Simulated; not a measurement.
## The energy per atom of CsO2 (Cmmm)

Aim: the relaxed structure and energy per atom of CsO2 (Cmmm), a reference for formation energies.

Method: plane-wave PAW DFT, r2SCAN; relaxation of a reference phase for chemical potentials; PAW set soft_1.

**1. Starting point**

It takes space group Cmmm (No. 65, orthorhombic). The conventional cell has a = 4.794 Å, b = 6.539 Å, c = 4.008 Å, α = 90.00°, β = 90.00°, γ = 90.00°. Nearest to Cs lie 12 O at 3.20 to 3.28 Å. Nearest to O lie 1 O at 1.35 Å and 6 Cs at 3.20 to 3.28 Å. Farther neighbours and most contacts between anions are not listed.

**2. Reference phase**

Lattice and positions are set free, within the symmetry that the program keeps.

Contents of r2scan/input.yaml:

```yaml
crystal:
  lattice:
    - [2.3968705, -3.2692551, 0.0]
    - [2.3968705, 3.2692551, 0.0]
    - [0.0, 0.0, 4.0077147]
  atoms:
    - { symbol: Cs, position: [0.5, 0.5, 0.0], spin: 0.3 }
    - { symbol: O, position: [0.10308105, 0.89691895, 0.5], spin: 0.3 }
    - { symbol: O, position: [0.89691895, 0.10308105, 0.5], spin: 0.3 }
magnetization:
  spin_polarized: true
basis:
  ecutwfc: 500
  xc_grid: 2
hamiltonian:
  xc: r2scan
  pseudopotentials: { kind: paw, paw: { folder: soft_1 } }
kpoints:
  mp_grid: { grid: [10, 10, 10] }
scf:
  occupations: { method: fermi_dirac, width: 0.05 }
  max_iter: 150
output:
  forces: true
  stress: true
relax:
  f_tol: 0.01
  max_steps: 60
  cell: {}
checkpoint:
  write: "../r2scan.run"
  compress: false
  write_wavefunctions: false
  write_every: 100000
```

Run with:

```bash
$ dft run input.yaml --threads 4 --pin off --max-ram 6594MiB --backend cpu --events-out ev --progress --plain --runs-dir out
```

Numbers of over 12 decimals in the logs are rounded to 6 here.

What it wrote:

```text
[... repeated set-up lines and file paths are left out, and long positions are rounded to six places ...]
Engine: dft, aarch64-unknown-linux-gnu
Pseudopotentials: kind: paw
Pseudopotential: Cs, paw, valence charge 9, recommended cutoff 500 eV (meta_gga), soft_1/Cs.paw
Pseudopotential: O, paw, valence charge 6, recommended cutoff 500 eV (meta_gga), soft_1/O.paw
Functional definition: r2SCAN
  parameter k0 = 0.174
  parameter k1 = 0.065
  parameter a1 = 4.9479
  exchange = r2scan_x(k0 = k0, k1 = k1, a1 = a1)
  correlation = r2scan_c
Crystal: 3 atoms, lattice volume = 62.809 Å³
Basis set: ecut = 500 eV, 1625 PW (Γ), exchange–correlation on 60×60×60 points (8 copies of the dense FFT grid, shifted against one another)
Bands: 15, of which v1, the nominal top of the filled ones, is band 11 counted from 1 (10 counted from 0)
Symmetry: 8 space group operations
Space group: Cmmm (ITA 65), of the structure as read, at distance tolerance 4.0e-5 Å
Magnetic group: BNS 65.481 (UNI 579), of the structure as read, at distance tolerance 4.0e-5 Å
k-points: 186 of 1000
Non-local potential: Cs, projectors of the file, l = 0: 3, l = 1: 2, l = 2: 2, l = 3: 2
Non-local potential: O, projectors of the file, l = 0: 2, l = 1: 2, l = 2: 1
PAW form: soft (Blöchl's): semilocal exchange-correlation on the pseudo side does not see the compensation charge
PAW frozen core: Cs, regenerated for the run's functional (the file was generated under x = pbe(κ = 0.804, μ = 0.219515), c = pbe(β = 0.066725))
PAW frozen core: O, regenerated for the run's functional (the file was generated under x = pbe(κ = 0.804, μ = 0.219515), c = pbe(β = 0.066725))
PAW one-centre angular grid: Cs, 302 points (default); XC on 160 Gauss nodes
PAW one-centre angular grid: O, 302 points (default); XC on 160 Gauss nodes
Initial density: superposition of atomic densities (chi_scale 0.1, normalization cell, long waves kept (reshape's long-wave potential 0.00 eV rms))
Starting moments: Σ|m| = 0.9 μB on 3 of 3 sites
Initial wavefunctions: pseudopotential atomic-orbital guess
Functional: x = r2scan, c = r2scan; τ floored in thin density (d = 2e-4 eV/Å³)
SCF iter   1: F=—  HF=-6822.502864 eV  |F-HF|=—  |Δ(HF+E_count)|=         —  Δρ=5.04e-2 (↑4.94e-2 ↓5.04e-2)  dr2=6.62e0  dr2_τ=2.42e-2  dr2_m=5.83e-2  M=0.668 μB ∫|m|=0.686 μB  β_m=0.30  ethr=3.10e-3  ⟨swp⟩=6.9  Hψ=37951  notcnv=0
preconditioner: auto → Kerker (q_TF=auto, 2.273 Å⁻¹)  [metal: Δε(μ)=0.008 eV  Ē_g=11.751 eV  σ=0.050 eV  W_gap=0.04  n_scr=16 (ndim 8)  ℏωp=19.3 eV  f_vac=0.001  D(μ)=2.25/eV (n_scr^D=20)]
spin=Collinear: Kerker preconditioning applied to the charge; magnetization (m = ρ↑ − ρ↓) channel mixes plain (no charge-response kernel on spin).
SCF iter   2: F=—  HF=-6821.336294 eV  |F-HF|=—  |Δ(HF+E_count)|=    1.17e0  Δρ=3.27e-2 (↑2.99e-2 ↓3.27e-2)  dr2=2.37e0  dr2_τ=1.08e-2  dr2_m=9.84e-2  M=0.872 μB ∫|m|=0.888 μB  β_m=0.30  ethr=3.10e-3  ⟨swp⟩=2.9  Hψ=13432  notcnv=0  κ⁻¹=1.0e0(r=1)
SCF iter   3: F=—  HF=-6820.793241 eV  |F-HF|=—  |Δ(HF+E_count)|=   5.43e-1  Δρ=2.42e-2 (↑2.42e-2 ↓1.36e-2)  dr2=4.02e-1  dr2_τ=1.04e-2  dr2_m=1.24e-1  M=0.999 μB ∫|m|=1.017 μB  β_m=0.30  ethr=3.10e-3  ⟨swp⟩=4.3  Hψ=14787  notcnv=0  κ⁻¹=8.9e-3(r=2)
SCF iter   4: F=—  HF=-6820.728817 eV  |F-HF|=—  |Δ(HF+E_count)|=   6.44e-2  Δρ=1.59e-2 (↑1.59e-2 ↓9.89e-3)  dr2=8.63e-2  dr2_τ=3.57e-3  dr2_m=7.49e-2  M=1.000 μB ∫|m|=1.025 μB  β_m=0.30  ethr=1.91e-3  ⟨swp⟩=4.0  Hψ=14011  notcnv=0  defer=1  κ⁻¹=1.0e-3(r=3)
SCF iter   5: F=—  HF=-6820.745618 eV  |F-HF|=—  |Δ(HF+E_count)|=   1.68e-2  Δρ=1.19e-2 (↑5.87e-3 ↓1.19e-2)  dr2=3.49e-2  dr2_τ=1.50e-3  dr2_m=4.27e-2  M=1.000 μB ∫|m|=1.032 μB  β_m=0.30  ethr=4.11e-4  ⟨swp⟩=3.4  Hψ=13323  notcnv=0  defer=1  κ⁻¹=1.1e-4(r=4)
SCF iter   6: F=—  HF=-6820.755623 eV  |F-HF|=—  |Δ(HF+E_count)|=   1.00e-2  Δρ=8.15e-3 (↑5.85e-3 ↓8.15e-3)  dr2=3.47e-3  dr2_τ=6.64e-4  dr2_m=2.77e-2  M=1.000 μB ∫|m|=1.039 μB  β_m=0.30  ethr=1.66e-4  ⟨swp⟩=4.1  Hψ=12309  notcnv=0  κ⁻¹=2.3e-5(r=5)
SCF iter   7: F=—  HF=-6820.766838 eV  |F-HF|=—  |Δ(HF+E_count)|=   1.12e-2  Δρ=6.95e-3 (↑4.71e-3 ↓6.95e-3)  dr2=3.28e-3  dr2_τ=3.96e-4  dr2_m=1.87e-2  M=1.000 μB ∫|m|=1.045 μB  β_m=1.20  ethr=1.65e-5  ⟨swp⟩=2.2  Hψ=10057  notcnv=0
Mixer restart at iter 7: flushing history
spin-set hold released at iteration 7 (site moments contracting): the magnetisation degrees of freedom join the quasi-Newton model from the next iteration; the mixer history was flushed
SCF iter   8: F=—  HF=-6820.779963 eV  |F-HF|=—  |Δ(HF+E_count)|=   1.31e-2  Δρ=5.80e-3 (↑1.34e-3 ↓5.80e-3)  dr2=1.08e-2  dr2_τ=1.29e-4  dr2_m=3.08e-3  M=1.000 μB ∫|m|=1.067 μB  β_m=1.20  ethr=1.56e-5  ⟨swp⟩=2.1  Hψ=11072  notcnv=0  κ⁻¹=1.0e0(r=1)
SCF iter   9: F=—  HF=-6820.786891 eV  |F-HF|=—  |Δ(HF+E_count)|=   6.93e-3  Δρ=5.74e-3 (↑2.29e-3 ↓5.74e-3)  dr2=1.39e-2  dr2_τ=1.03e-4  dr2_m=1.76e-3  M=1.000 μB ∫|m|=1.070 μB  β_m=1.20  ethr=1.56e-5  ⟨swp⟩=2.0  Hψ=10217  notcnv=0  κ⁻¹=2.6e-2(r=2)
SCF iter  10: F=—  HF=-6820.783015 eV  |F-HF|=—  |Δ(HF+E_count)|=   3.88e-3  Δρ=5.92e-3 (↑2.14e-3 ↓5.92e-3)  dr2=1.37e-2  dr2_τ=1.09e-4  dr2_m=2.12e-3  M=1.000 μB ∫|m|=1.069 μB  β_m=1.20  ethr=1.56e-5  ⟨swp⟩=1.3  Hψ=6987  notcnv=0  κ⁻¹=8.2e-4(r=3)
SCF iter  11: F=—  HF=-6820.810074 eV  |F-HF|=—  |Δ(HF+E_count)|=   2.71e-2  Δρ=9.82e-4 (↑9.82e-4 ↓8.58e-4)  dr2=2.27e-3  dr2_τ=2.09e-5  dr2_m=1.57e-4  M=1.000 μB ∫|m|=1.079 μB  β_m=1.20  ethr=1.56e-5  ⟨swp⟩=3.0  Hψ=12676  notcnv=0  defer=1  κ⁻¹=2.1e-4(r=4)
SCF iter  12: F=—  HF=-6820.809852 eV  |F-HF|=—  |Δ(HF+E_count)|=   2.22e-4  Δρ=1.37e-3 (↑5.42e-4 ↓1.37e-3)  dr2=1.48e-3  dr2_τ=1.60e-5  dr2_m=3.64e-4  M=1.000 μB ∫|m|=1.076 μB  β_m=1.20  ethr=1.08e-5  ⟨swp⟩=2.0  Hψ=12627  notcnv=0  κ⁻¹=1.7e-4(r=5)
SCF iter  13: F=—  HF=-6820.810436 eV  |F-HF|=—  |Δ(HF+E_count)|=   5.84e-4  Δρ=6.98e-4 (↑4.89e-4 ↓6.98e-4)  dr2=6.26e-4  dr2_τ=7.01e-6  dr2_m=1.77e-5  M=1.000 μB ∫|m|=1.080 μB  β_m=1.20  ethr=7.05e-6  ⟨swp⟩=2.0  Hψ=10432  notcnv=0  κ⁻¹=1.6e-4(r=6)
SCF iter  14: F=—  HF=-6820.807928 eV  |F-HF|=—  |Δ(HF+E_count)|=   2.51e-3  Δρ=1.88e-3 (↑2.18e-4 ↓1.88e-3)  dr2=8.06e-4  dr2_τ=1.36e-5  dr2_m=5.17e-4  M=1.000 μB ∫|m|=1.074 μB  β_m=1.20  ethr=2.98e-6  ⟨swp⟩=2.1  Hψ=10990  notcnv=0  κ⁻¹=1.4e-4(r=7)
SCF iter  15: F=—  HF=-6820.810575 eV  |F-HF|=—  |Δ(HF+E_count)|=   2.65e-3  Δρ=3.56e-4 (↑1.52e-4 ↓3.56e-4)  dr2=6.51e-5  dr2_τ=1.55e-6  dr2_m=2.03e-5  M=1.000 μB ∫|m|=1.079 μB  β_m=1.20  ethr=2.98e-6  ⟨swp⟩=2.0  Hψ=12806  notcnv=0  defer=1  κ⁻¹=7.4e-5(r=8)
SCF iter  16: F=—  HF=-6820.810643 eV  |F-HF|=—  |Δ(HF+E_count)|=   6.80e-5  Δρ=2.94e-4 (↑9.15e-5 ↓2.94e-4)  dr2=2.56e-5  dr2_τ=6.22e-7  dr2_m=1.04e-5  M=1.000 μB ∫|m|=1.078 μB  β_m=1.20  ethr=3.10e-7  ⟨swp⟩=2.0  Hψ=10734  notcnv=0  κ⁻¹=1.0e-4(r=8)
SCF iter  17: F=—  HF=-6820.810696 eV  |F-HF|=—  |Δ(HF+E_count)|=   5.36e-5  Δρ=1.48e-4 (↑2.94e-5 ↓1.48e-4)  dr2=5.20e-6  dr2_τ=1.41e-7  dr2_m=3.13e-6  M=1.000 μB ∫|m|=1.079 μB  β_m=1.20  ethr=1.22e-7  ⟨swp⟩=2.0  Hψ=9444  notcnv=0  κ⁻¹=4.0e-5(r=8)
SCF iter  18: F=—  HF=-6820.810701 eV  |F-HF|=—  |Δ(HF+E_count)|=   4.72e-6  Δρ=7.64e-5 (↑2.35e-5 ↓7.64e-5)  dr2=1.67e-6  dr2_τ=5.26e-8  dr2_m=8.26e-7  M=1.000 μB ∫|m|=1.079 μB  β_m=1.20  ethr=2.48e-8  ⟨swp⟩=2.0  Hψ=9503  notcnv=0  κ⁻¹=5.9e-6(r=8)
SCF iter  19: F=—  HF=-6820.810705 eV  |F-HF|=—  |Δ(HF+E_count)|=   3.86e-6  Δρ=5.72e-5 (↑6.20e-6 ↓5.72e-5)  dr2=6.17e-7  dr2_τ=1.26e-8  dr2_m=4.66e-7  M=1.000 μB ∫|m|=1.079 μB  β_m=1.20  ethr=7.95e-9  ⟨swp⟩=2.1  Hψ=9600  notcnv=0  κ⁻¹=8.7e-6(r=8)
SCF iter  20: F=—  HF=-6820.810707 eV  |F-HF|=—  |Δ(HF+E_count)|=   1.82e-6  Δρ=7.76e-6 (↑3.80e-6 ↓7.76e-6)  dr2=2.67e-8  dr2_τ=6.86e-10  dr2_m=5.55e-9  M=1.000 μB ∫|m|=1.079 μB  β_m=1.20  ethr=4.76e-10  ⟨swp⟩=3.0  Hψ=21486  notcnv=0  κ⁻¹=1.5e-6(r=8)
SCF iter  21: F=-6820.810707 eV  HF=-6820.810707 eV  |F-HF|=4.91e-9  |Δ(HF+E_count)|=   1.47e-8  Δρ=2.24e-6 (↑2.18e-6 ↓2.24e-6)  dr2=7.42e-9  dr2_τ=1.64e-10  dr2_m=5.08e-11  M=1.000 μB ∫|m|=1.079 μB  ethr=1.27e-10  ⟨swp⟩=3.3  Hψ=15041  notcnv=0
SCF 1 converged in 21 iterations: F = -6820.810707 eV  dr2 = 7.42e-9
  greatest PAW one-centre occupation: 0.924 electrons in one spin orbital (limit 2), on the Cs atom at site 0 (counted from 0), in its partial waves of l = 0
relax step   1: F+E_penalty+E_count = -6820.81070663 eV  Δ(F+E_penalty+E_count) = +0.000e0 eV  max|allowed force component| = 5.689e-1 eV/Å  Δτ_max = 0.0000 Å  P = -0.614 GPa  Ω = 62.809 Å³  (21 SCF iters, dr2 threshold 1.00e-7 eV, accepted)
[... the SCF cycles and remarks between the steps are left out from here to the last step ...]
relax step   2: F+E_penalty+E_count = -6820.81413999 eV  Δ(F+E_penalty+E_count) = -3.433e-3 eV  max|allowed force component| = 2.469e-1 eV/Å  Δτ_max = 0.0063 Å  P = -0.293 GPa  Ω = 62.918 Å³  energy of the carried Pulay correction = -3.177e-5 eV  (8 SCF iters, dr2 threshold 3.00e-7 eV, accepted)
relax step   3: F+E_penalty+E_count = -6820.81491681 eV  Δ(F+E_penalty+E_count) = -7.768e-4 eV  max|allowed force component| = 1.252e-2 eV/Å  Δτ_max = 0.0041 Å  P = +0.019 GPa  Ω = 62.856 Å³  energy of the carried Pulay correction = -1.367e-5 eV  (6 SCF iters, dr2 threshold 3.00e-7 eV, accepted)
relax step   4: F+E_penalty+E_count = -6820.81491777 eV  Δ(F+E_penalty+E_count) = -9.539e-7 eV  max|allowed force component| = 1.350e-4 eV/Å  Δτ_max = 0.0003 Å  P = -0.001 GPa  Ω = 62.868 Å³  energy of the carried Pulay correction = -1.729e-5 eV  (6 SCF iters, dr2 threshold 9.79e-9 eV, accepted)
Initial wavefunctions: pseudopotential atomic-orbital guess (no wavefunctions were taken with the density)
iter 1 solved again at ethr=3.71e-7 eV; its pass at ethr=3.10e-3 eV (dr2=7.79e-5 eV) is discarded
SCF iter   1: F=—  HF=-6820.814956 eV  |F-HF|=—  |Δ(HF+E_count)|=         —  Δρ=7.49e-6 (↑6.97e-6 ↓7.49e-6)  dr2=1.30e-8  dr2_τ=1.21e-8  dr2_m=3.88e-10  M=1.000 μB ∫|m|=1.079 μB  β_m=1.20  ethr=3.71e-7  ⟨swp⟩=3.0  Hψ=49333  notcnv=0
eigensolver tolerance schedule: the retry pair's looser diagonalisation over-reported the residual by 5973.14 of it (diagonalisation noise at 2.51 of the residual, at the tolerance the schedule requests for it); [...]
SCF iter   2: F=—  HF=-6820.814957 eV  |F-HF|=—  |Δ(HF+E_count)|=   3.22e-7  Δρ=5.22e-6 (↑5.22e-6 ↓5.11e-6)  dr2=7.61e-9  dr2_τ=3.84e-9  dr2_m=1.25e-11  M=1.000 μB ∫|m|=1.079 μB  β_m=1.20  ethr=6.21e-11  ⟨swp⟩=2.6  Hψ=10179  notcnv=0  κ⁻¹=1.0e0(r=1)
SCF iter   3: F=—  HF=-6820.814957 eV  |F-HF|=—  |Δ(HF+E_count)|=   4.14e-8  Δρ=2.55e-6 (↑2.45e-6 ↓2.55e-6)  dr2=2.65e-9  dr2_τ=8.76e-10  dr2_m=1.30e-11  M=1.000 μB ∫|m|=1.079 μB  β_m=1.20  ethr=3.62e-11  ⟨swp⟩=2.2  Hψ=9564  notcnv=0  κ⁻¹=2.2e-1(r=2)
SCF iter   4: F=—  HF=-6820.814957 eV  |F-HF|=—  |Δ(HF+E_count)|=   1.23e-8  Δρ=4.43e-7 (↑4.19e-7 ↓4.43e-7)  dr2=5.54e-10  dr2_τ=1.15e-11  dr2_m=1.68e-12  M=1.000 μB ∫|m|=1.079 μB  β_m=1.20  ethr=1.26e-11  ⟨swp⟩=2.2  Hψ=9455  notcnv=0  κ⁻¹=1.1e-2(r=3)
SCF iter   5: F=—  HF=-6820.814957 eV  |F-HF|=—  |Δ(HF+E_count)|=  5.09e-11  Δρ=3.80e-7 (↑3.80e-7 ↓3.53e-7)  dr2=2.92e-10  dr2_τ=1.48e-11  dr2_m=1.14e-12  M=1.000 μB ∫|m|=1.079 μB  β_m=1.20  ethr=2.64e-12  ⟨swp⟩=1.0  Hψ=5580  notcnv=0  κ⁻¹=5.0e-3(r=4)
SCF iter   6: F=—  HF=-6820.814957 eV  |F-HF|=—  |Δ(HF+E_count)|=  2.67e-10  Δρ=2.12e-7 (↑2.12e-7 ↓2.12e-7)  dr2=6.48e-11  dr2_τ=4.19e-12  dr2_m=4.42e-13  M=1.000 μB ∫|m|=1.079 μB  β_m=1.20  ethr=1.39e-12  ⟨swp⟩=2.3  Hψ=9481  notcnv=0  κ⁻¹=7.0e-4(r=5)
SCF iter   7: F=-6820.814957 eV  HF=-6820.814957 eV  |F-HF|=1.82e-11  |Δ(HF+E_count)|=  7.09e-11  Δρ=1.17e-7 (↑1.09e-7 ↓1.17e-7)  dr2=1.55e-11  dr2_τ=8.99e-13  dr2_m=2.11e-13  M=1.000 μB ∫|m|=1.079 μB  ethr=1.00e-12  ⟨swp⟩=5.0  Hψ=21316  notcnv=0
SCF 5 converged in 7 iterations: F = -6820.814957 eV  dr2 = 1.55e-11
relax step   5: F+E_penalty+E_count = -6820.81495668 eV  Δ(F+E_penalty+E_count) = -3.891e-5 eV  max|allowed force component| = 1.923e-4 eV/Å  Δτ_max = 0.0000 Å  P = -0.001 GPa  Ω = 62.868 Å³  stress off target by 6.76e-3 GPa  SCF on the basis re-selected at this cell (its energy is not comparable with the rows above)  (7 SCF iters)
basis re-selected at this cell: Δ(F+E_penalty+E_count) = -3.891e-5 eV, ΔP = -0.000 GPa vs the last step (what re-selecting the basis moved, of the pressure what is left beyond the Pulay correction that the steps carried, after the strain that the cell walked [...]
SCF converged after 7 iterations
Stability not checked: this state was not tested for a lower state beside it, because the mixer in use, unlike msr1, does not test its closes by its own steps (another_mixer; see scf.mixing.algorithm and scf.lower_state_search)
Magnetization: 1.0000 μB (11.0000 up, 10.0000 down)
Absolute magnetization: 1.0781 μB (∫|ρ↑−ρ↓|, with the PAW one-centre terms)
Spin contamination: 0.0067 ħ² per cell (⟨S²⟩ above its minimum at these occupations)
Per-site moments (μB) at R_I (Å): [(-0.00372135, 1.315584), (0.323762, 0.550335), (0.323762, 0.550335)]
Free energy (F): -6820.814957 eV
Harris-Foulkes:  -6820.814957 eV  (|F-HF|=1.82e-11)
Internal energy: -6820.805686 eV  (E = F + TS)
E sigma→0 (E₀):  -6820.810321 eV
Entropy (-TS):   -0.009271 eV (-3.090 meV/atom)
Fermi energy:    5.761338 eV
--- Per-component energies (eV) ---
  E_band       = -95.187999
  E_kinetic    = 478.740110
  E_local      = -1075.920437  (includes V_loc(G=0)·N_el)
  E_nonlocal   = 126.731248
  E_hartree    = 400.234010
  E_xc         = -309.299373
  E_vxc        = -354.309880  (∫ρ·V_xc dr)
  E_paw        = -5413.728399  (= ΣΔE_a)
  E_vpaw       = -91.718206  (= ΣTr[D̂ρ^β])
  E_aug_tail   = 0.000510  (compensation charges beyond the density's cutoff)
  E_vtau       = 20.820562  (kinetic-family band-sum trace: ∫τ·v_τ [+ j·A + Jᵃ·Aᵃ] dr)
  E_ewald      = -1027.549354
  E_core_change = -0.014002  (= ΣΔE_core)
  E_smearing   = -0.009271  (= −TS)
  E_closure    = 0.000000  (closes the sum)
  Σ components = -6820.814957   (vs F -6820.814957, Δ=0.00e0)
--- Forces (eV/Å), atoms counted from 1 ---
  atom   1  Cs     0.00000000     0.00000000     0.00000000
  atom   2  O      0.00000000    -0.00019226     0.00000000
  atom   3  O      0.00000000     0.00019226     0.00000000
  max |Σ_I F_I| component: 0.00e0 eV/Å
--- Stress (GPa, compression-positive) ---
       -0.003035      -0.000000      -0.000000
       -0.000000       0.006759       0.000000
       -0.000000       0.000000      -0.006619
  P = ⅓ Tr σ = -0.0010 GPa (-0.010 kbar)
--- Relaxed structure (4 steps of the walk, 4 accepted, 1 SCFs on fresh bases) ---
  F+E_penalty+E_count = -6820.81495668 eV   max|allowed force component| = 1.923e-4 eV/Å   (the final SCF, on the basis selected at the relaxed cell)
  cell:  # Å, volume = 62.8683 Å³
    - [2.394528, -3.284811, -3.5210577224905947e-19]
    - [2.394528, 3.284811, 3.52105772249066e-19]
    - [0, 4.316394518731253e-19, 3.996421]
  atoms:
    - { symbol: Cs, position: [0.500000, 0.500000, 0] }
    - { symbol: O, position: [0.101539, 0.898461, 0.5] }
    - { symbol: O, position: [0.898461, 0.101539, 0.5] }
```

It took 52 s on 4 threads of Arm Neoverse V2, shared host; peak memory 0.67 GiB; 3.4 min of CPU time.

The steps of the relaxation:

| step | energy less that of the first step (eV) | largest force component (eV/Å) | pressure (GPa) | volume (Å³) |
| --- | --- | --- | --- | --- |
| 1 | 0.0000 | 0.5689 | -0.61 | 62.81 |
| 2 | -0.0034 | 0.2469 | -0.29 | 62.92 |
| 3 | -0.0042 | 0.0125 | 0.02 | 62.86 |
| 4 | -0.0042 | 0.0001 | 0.00 | 62.87 |
| 5* | -0.0042 | 0.0002 | 0.00 | 62.87 |

Relaxation steps marked * repeat the geometry before them on a plane-wave basis chosen anew for their cell, so energy and pressure can jump there.

Forces are held to the 8 operations that the run works with; a distortion that breaks them can't arise in this run.

```csv
"conventional cell, symmetrised",before,after,change
a (Å),4.794,4.789,-0.1 %
b (Å),6.539,6.570,+0.5 %
c (Å),4.008,3.996,-0.3 %
volume (Å³/atom),20.94,20.96,+0.1 %
```

The atoms that moved most (Å, as changes of fractional coordinates times the final cell):

```csv
atom,dx,dy,dz,length
O2,0.000,0.010,0.000,0.010
O3,0.000,-0.010,0.000,0.010
```

Final coordinates:

```xyz
3
Lattice="2.3945 -3.2848 0.0000 2.3945 3.2848 0.0000 0.0000 0.0000 3.9964" Properties=species:S:1:pos:R:3 pbc="T T T"
Cs    2.3945    0.0000    0.0000
O     2.3945    2.6177    1.9982
O     2.3945   -2.6177    1.9982
```

This step gave:

- total moment: 1.0000 μB
- integral of the absolute spin density: 1.078 μB
- site moments: -0.003721, 0.3238, 0.3238 μB
- spin contamination: 0.006667
- energy per atom on the program's zero: -2273.6034 eV

Site moment by atom:

```csv
atom,site moment (μB)
Cs1,-0.004
O2,0.324
O3,0.324
```

The relaxation ends with a largest force component of 1.9e-4 eV/Å and a pressure of 0.00 GPa.

**3. Results**

```json
{"formation energy from Cs (bcc) and O (O2 molecule)": "-0.925 eV/atom", "volume per atom, start and end": "20.94 and 20.96 Å³", "cell vectors at the end, lengths": "4.065, 4.065, 3.996 Å", "total moment per atom": "0.33 μB"}
```

In words: The cell grew by 0.1 % in volume. First to last step the energy falls by 0.004 eV, across changes of basis; the largest move, 0.010 Å, is that of O2 and 1 other atom alike. The energy per atom is on the program's own zero and has a meaning only in differences between runs alike. One magnetic start was tried, so a lower magnetic order may exist.

[Logs are printed without paths, hosts, clocks, repeated set-up lines and the standing remarks that a program may print on its own settings, such as how far it seeks lower states.]

[Elemental Th, Pa, Ac and Ra were run at their measured lattice, without relaxation.]

[Hosts, paths, dates, database ids (printed as entryN), source tags and the programs' standing remarks are cut or masked in the printed files.]
